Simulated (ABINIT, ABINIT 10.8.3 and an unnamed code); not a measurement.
# HgO (P3_121): one GW calculation in two programs

At matched settings, how closely do two programs agree for HgO (P3_121)?

Method: PBEsol and many-body steps on it, plane waves, in ABINIT 10.8.3 and the unnamed code.

### 1. Set-up

The structure is trigonal, space group P3_121 (No. 152). Conventional cell: a = 3.615 Å, b = 3.615 Å, c = 8.835 Å, α = 90.00°, β = 90.00°, γ = 120.00°. Nearest to Hg lie 2 O at 2.06 Å. Nearest to O lie 2 Hg at 2.06 Å. Farther neighbours and most contacts between anions are not listed.

Coordinates:

```cif
data_structure
_symmetry_space_group_name_H-M 'P 1'
_symmetry_Int_Tables_number 1
_cell_length_a 3.6150
_cell_length_b 3.6150
_cell_length_c 8.8354
_cell_angle_alpha 90.000
_cell_angle_beta 90.000
_cell_angle_gamma 120.000
_cell_volume 99.99
loop_
_atom_site_label
_atom_site_type_symbol
_atom_site_fract_x
_atom_site_fract_y
_atom_site_fract_z
_atom_site_occupancy
Hg1 Hg 0.24027 0.24027 0.50000 1
Hg2 Hg 0.00000 0.75973 0.16667 1
Hg3 Hg 0.75973 0.00000 0.83333 1
O4 O 0.54061 0.54061 0.00000 1
O5 O 0.00000 0.45939 0.66667 1
O6 O 0.45939 0.00000 0.33333 1
```

The cell and positions are those that the Materials Project relaxed with its own functionals (PBE, PBE+U or r2SCAN), kept fixed. Spin-orbit coupling is left out unless a step names it.

### 2. Empty states on the mesh, 3×3×2 mesh, 369 bands

This step: ABINIT 10.8.3; DFT, PBEsol, plane waves, norm-conserving pseudopotentials.

The sums over transitions need many empty states on a uniform mesh; this step solves for them.

run.abi reads:

```
acell 3*1.0 Angstrom
rprim 
  3.614986260917 0.000000000021 0.000000000000
  -1.807493130477 3.130669936275 0.000000000000
  0.000000000000 0.000000000000 8.835367634000
ntypat 2
znucl 80 8
natom 6
typat 1 1 1 2 2 2
xred 
  0.240272300000 0.240272300000 0.500000000000
  0.000000000000 0.759727700000 0.166666666667
  0.759727700000 -0.000000000000 0.833333333333
  0.540606440000 0.540606440000 0.000000000000
  0.000000000000 0.459393560000 0.666666666667
  0.459393560000 -0.000000000000 0.333333333333
pp_dirpath "pseudos"
pseudos "Hg.upf, O.upf"
ecut 36
ngkpt 3 3 2
nshiftk 1
shiftk 0 0 0
kptopt 1
chksymbreak 0
iscf -2
irdden 1
istwfk *1
nband 369
nbdbuf 32
tolwfr 1e-09
nstep 60
prtvol 0
indata_prefix "in"
outdata_prefix "out"
tmpdata_prefix "tmp"
```

On the command line:

```sh
> OMP_NUM_THREADS=1 mpirun -n 8 abinit run.abi > log
```

Numbers of over 12 decimals in the logs are rounded to 6 here.

Output:

```text
.Version 10.8.3 of ABINIT. v10.8.2 released Aug 2026.

 Symmetries : space group P3_1 2 1 (#152); Bravais hP (primitive hexag.)
[... echo of the input left out ...]
== DATASET  1 ==================================================================
-   mpi_nproc: 8, omp_nthreads: 1 (-1 if OMP is not activated)
-    --> not optimal distribution: autoparal keyword recommended in input file <--

--- !DatasetInfo
iteration_state: {dtset: 1, }
dimensions: {natom: 6, nkpt: 6, mband: 369, nsppol: 1, nspinor: 1, nspden: 1, mpw: 6976, }
cutoff_energies: {ecut:  36.0, pawecutdg:  -1.0, }
[...]
4.46183    4.46184    4.48873    4.49882    4.49886    4.54077    4.54104    4.55494
   4.55576    4.55728    4.56712    4.58418    4.59078    4.59814    4.60279    4.60637
   4.61581
 prteigrs : prtvol=0 or 1, do not print more k-points.

== END DATASET(S) ==============================================================
================================================================================

 -outvars: echo values of variables after computation  --------
            nband         369
             nkpt           6
          spgroup         152
 [... the other variables as echoed above ...]

 Calculation completed.
```

Wall time 2.6 min (8 MPI ranks of Arm Neoverse V2, shared host); peak memory 0.85 GiB; 21 min of CPU time.

This step gave:

| Property | Result |
| --- | --- |
| gap | 1.331 eV |
| k of the valence top | 0.3333, 0, 0.5 |
| k of the conduction bottom | 0, 0, 0 |
| least direct gap | 1.362 eV |
| k points computed | 6 |
| lowest point of the top converged band, above the valence top | 111.2540 eV |

On this mesh the gap is 1.331 eV.

The density comes from a self-consistent run that is not shown.

### 3. Screening, 3×3×2 mesh, 160 bands, screening to 141.5 eV

The RPA dielectric matrix is built and inverted for each q.

This step: RPA screening on PBEsol, plane waves, norm-conserving pseudopotentials.

Edit run.abi of step 2 so:

```diff
@@ -24,10 +24,11 @@
 chksymbreak 0
-iscf -2
-irdden 1
 istwfk *1
-nband 369
-nbdbuf 32
-tolwfr 1e-09
-nstep 60
-prtvol 0
+occopt 1
+irdwfk 1
+optdriver 3
+nband 160
+ecuteps 5.2
+inclvkb 2
+awtr 1
+symchi 1
 indata_prefix "in"
```

Output:

```text
.Version 10.8.3 of ABINIT. v10.8.2 released Aug 2026.

 Symmetries : space group P3_1 2 1 (#152); Bravais hP (primitive hexag.)
[... echo of the input left out ...]
== DATASET  1 ==================================================================
-   mpi_nproc: 8, omp_nthreads: 1 (-1 if OMP is not activated)

--- !DatasetInfo
iteration_state: {dtset: 1, }
dimensions: {natom: 6, nkpt: 6, mband: 160, nsppol: 1, nspinor: 1, nspden: 1, mpw: 6976, }
cutoff_energies: {ecut:  36.0, pawecutdg:  -1.0, }
electrons: {nelect:   7.80000000E+01, charge:   0.00000000E+00, occopt:   1.00000000E+00, tsmear:   1.00000000E-02, }

 SCREENING: Calculation of the susceptibility and dielectric matrices

 Based on a program developped by R.W. Godby, V. Olevano, G. Onida, and L. Reining.
 Incorporated in ABINIT by V. Olevano, G.-M. Rignanese, and M. Torrent.
.Using double precision arithmetic ; gwpc =  8

[... cell and pseudopotentials left out ...]
--------------------------------------------------------------------------------

 ==== K-mesh for the wavefunctions ====
 Number of points in the irreducible wedge :     6
[... list of points left out ...]
 Together with  6 symmetry operations and time-reversal symmetry
 yields    18 points in the full Brillouin Zone.

 ==== Q-mesh for the screening function ====
 Number of points in the irreducible wedge :     6
[... list of points left out ...]
 Together with  6 symmetry operations and time-reversal symmetry
 yields    18 points in the full Brillouin Zone.

 setmesh: FFT mesh size selected  =    25x   25x   72
          total number of points  =        45000

 vcoul_init : cutoff-mode = AUXILIARY_FUNCTION
 q-points for optical limit:   1
     1)      0.000010    0.000020    0.000030

- screening: taking advantage of time-reversal symmetry
- Maximum band index for partially occupied states nbvw = 39
- Remaining bands to be divided among processors   nbcw = 121
- Number of bands treated by each node ~15

 Number of electrons calculated from density =   78.0000; Expected =   78.0000
 average of density, n =  0.115592
 r_s =    1.2735
 omega_plasma =   32.7960 [eV]

 calculating chi0 at frequencies [eV] :
  1    0.000000E+00    0.000000E+00
  2    0.000000E+00    3.279596E+01

--------------------------------------------------------------------------------
  q-point number  1        q = ( 0.000000, 0.000000, 0.000000) [r.l.u.]
--------------------------------------------------------------------------------
[... chi0 elements left out ...]
 For q-point:  0.000010 0.000020 0.000030
  dielectric constant =   5.6527
  dielectric constant without local fields =   6.6897

  Average fulfillment of the sum rule on Im[epsilon] for q-point    1 :     65.37  [%]
[... wings left out ...]
  q-point number  2        q = ( 0.333333, 0.000000, 0.000000) [r.l.u.]
--------------------------------------------------------------------------------
[... chi0 elements left out ...]
  Average fulfillment of the sum rule on Im[epsilon] for q-point    2 :     66.21  [%]

 [... 4 further q-points ...]
```

Run time: 62 s. Hardware: 8 MPI ranks; peak memory 3.2 GiB.

Numbers from this step:

```yaml
eps_infinity_with_local_fields_on_this_mesh_along_the_program_s_q_direction: 5.653
the_same_without_local_fields: 6.690
plasma_frequency: 32.80 eV
plane_waves_in_the_screening_matrix: 413
```

Local fields lower ε∞ by 16 %. On a Γ-centred mesh this coarse the value itself is usually too large, while a short band sum pulls it down.

### 4. ABINIT, norm-conserving, Godby-Needs plasmon pole

The self-energy is evaluated for the states that the input lists, and the levels follow from it, in one-shot runs by the linearised quasiparticle equation.

This step: G0W0 on PBEsol, plane waves, norm-conserving pseudopotentials.

Edit run.abi of step 3 so:

```diff
@@ -27,8 +27,17 @@
 irdwfk 1
-optdriver 3
+optdriver 4
 nband 160
+gwcalctyp 0
+ecutsigx 36
+symsigma 1
+nkptgw 2
+kptgw 
+  0.3333333333 0.0000000000 0.5000000000
+  0.0000000000 0.0000000000 0.0000000000
+bdgw 
+  38 41
+  38 42
 ecuteps 5.2
-inclvkb 2
-awtr 1
-symchi 1
+irdscr 1
+ppmodel 1
 indata_prefix "in"
```

Output:

```text
.Version 10.8.3 of ABINIT. v10.8.2 released Aug 2026.

 Symmetries : space group P3_1 2 1 (#152); Bravais hP (primitive hexag.)
[... echo of the input left out ...]
== DATASET  1 ==================================================================
-   mpi_nproc: 8, omp_nthreads: 1 (-1 if OMP is not activated)

--- !DatasetInfo
iteration_state: {dtset: 1, }
dimensions: {natom: 6, nkpt: 6, mband: 160, nsppol: 1, nspinor: 1, nspden: 1, mpw: 6976, }
cutoff_energies: {ecut:  36.0, pawecutdg:  -1.0, }
electrons: {nelect:   7.80000000E+01, charge:   0.00000000E+00, occopt:   1.00000000E+00, tsmear:   1.00000000E-02, }

 SIGMA: Calculation of the GW corrections

 Based on a program developped by R.W. Godby, V. Olevano, G. Onida, and L. Reining.
 Incorporated in ABINIT by V. Olevano, G.-M. Rignanese, and M. Torrent.
.Using double precision arithmetic ; gwpc =  8

[... cell and pseudopotentials left out ...]
--------------------------------------------------------------------------------

 ==== K-mesh for the wavefunctions ====
 Number of points in the irreducible wedge :     6
[... list of points left out ...]
 Together with  6 symmetry operations and time-reversal symmetry
 yields    18 points in the full Brillouin Zone.

 ==== Q-mesh for screening function ====
 Number of points in the irreducible wedge :     6
[... list of points left out ...]
 Together with  6 symmetry operations and time-reversal symmetry
 yields    18 points in the full Brillouin Zone.

 vcoul_init : cutoff-mode = AUXILIARY_FUNCTION
 q-points for optical limit:   1
     1)      0.000010    0.000020    0.000030
 setmesh: FFT mesh size selected  =    32x   32x   96
          total number of points  =        98304

 Number of electrons calculated from density =   78.0000; Expected =   78.0000
 average of density, n =  0.115592
 r_s =    1.2735
 omega_plasma =   32.7960 [eV]

 === KS Band Gaps ===
  >>>> For spin  1
   Minimum direct gap =   1.3621 [eV], located at k-point      :   0.0000  0.0000  0.0000
   Fundamental gap    =   1.3316 [eV], Top of valence bands at :   0.3333  0.0000  0.5000
                                       Bottom of conduction at :   0.0000  0.0000  0.0000
 SIGMA fundamental parameters:
 PLASMON POLE MODEL  1
 number of plane-waves for SigmaX                 6939
 number of plane-waves for SigmaC and W            413
 number of plane-waves for wavefunctions          6939
 number of bands                                   160
 number of independent spin polarizations            1
 number of spinorial components                      1
 number of k-points in IBZ                           6
 number of q-points in IBZ                           6
 number of symmetry operations                       6
 number of k-points in BZ                           18
 number of q-points in BZ                           18
 number of frequencies for dSigma/dE                 9
 frequency step for dSigma/dE [eV]                0.25
 number of omega for Sigma on real axis              0
 max omega for Sigma on real axis  [eV]           0.00
 zcut for avoiding poles [eV]                     0.10

 EPSILON^-1 parameters (SCR file):
 dimension of the eps^-1 matrix on file            413
 dimension of the eps^-1 matrix used               413
 number of plane-waves for wavefunctions          6939
 number of bands                                   160
 number of q-points in IBZ                           6
 number of frequencies                               2
 number of real frequencies                          1
 number of imag frequencies                          1

 matrix elements of self-energy operator (all in [eV])

 Perturbative Calculation

--- !SelfEnergy_ee
iteration_state: {dtset: 1, }
kpoint     : [   0.333,    0.000,    0.500, ]
spin       : 1
KS_gap     :    2.959
QP_gap     :    4.094
Delta_QP_KS:    1.135
data: !SigmaeeData |
     Band     E0 <VxcDFT>   SigX SigC(E0)      Z dSigC/dE  Sig(E)    E-E0       E
       38   4.864 -19.910 -24.440   4.668   0.782  -0.278 -19.801   0.108   4.972
       39   5.468 -20.469 -24.876   4.619   0.784  -0.276 -20.303   0.166   5.634
       40   8.426 -17.785 -13.726  -2.458   0.813  -0.230 -16.484   1.302   9.728
       41   8.630 -16.635 -12.648  -2.507   0.815  -0.227 -15.428   1.206   9.837

--- !SelfEnergy_ee
iteration_state: {dtset: 1, }
kpoint     : [   0.000,    0.000,    0.000, ]
spin       : 1
KS_gap     :    1.362
QP_gap     :    2.351
Delta_QP_KS:    0.989
data: !SigmaeeData |
     Band     E0 <VxcDFT>   SigX SigC(E0)      Z dSigC/dE  Sig(E)    E-E0       E
       38   5.437 -20.565 -25.239   4.950   0.776  -0.289 -20.351   0.214   5.651
       39   5.437 -20.565 -25.239   4.950   0.776  -0.289 -20.351   0.214   5.651
       40   6.799 -20.737 -18.625  -0.612   0.802  -0.247 -19.535   1.203   8.002
       41   8.898 -16.825 -12.687  -2.644   0.816  -0.226 -15.606   1.219  10.118
       42   8.898 -16.825 -12.687  -2.644   0.816  -0.226 -15.606   1.219  10.118

== END DATASET(S) ==============================================================
================================================================================

 -outvars: echo values of variables after computation  --------
           etotal      0.0000000000E+00
            nband         160
             nkpt           6
          spgroup         152
 [... the other variables as echoed above ...]

 Calculation completed.
```

The job ended after 14 s (8 MPI ranks; peak memory 2 GiB; 1.9 min of CPU time).

This step gave:

```yaml
g0w0_gap_on_the_points_computed: 2.351 eV
starting_gap_on_the_mesh: 1.331 eV
k_of_the_valence_top: 0, 0, 0
k_of_the_conduction_bottom: 0, 0, 0
z_at_the_valence_top: 0.776
z_at_the_conduction_bottom: 0.802
least_direct_g0w0_gap_on_the_computed_points: 2.351 eV
```

The gap on the mesh goes from 1.33 eV to 2.35 eV, a correction of +1.02 eV.

(Part 1 of 2 ends here.)

[Paths, hosts, dates, memory and timing lines, banners, echoed tables and standing remarks are left out of the program output.]

[Logs are printed without paths, hosts, clocks, repeated set-up lines and the standing remarks that a program may print on its own settings, such as how far it seeks lower states.]

[Runs of the session that timed out or met a known fault of the program may be left out.]

[Hosts, paths, dates, database ids (printed as entryN), source tags and the programs' standing remarks are cut or masked in the printed files.]

[G0W0 gaps are taken among the corrected bands and points alone; a level outside them can change the order at an edge.]

[Where the unnamed code stands beside ABINIT at settings called matched, ABINIT's density can come from a denser mesh and the files from another edition; pairs whose starting gaps differed by over 0.03 eV were left out, so agreement reads better than it is.]
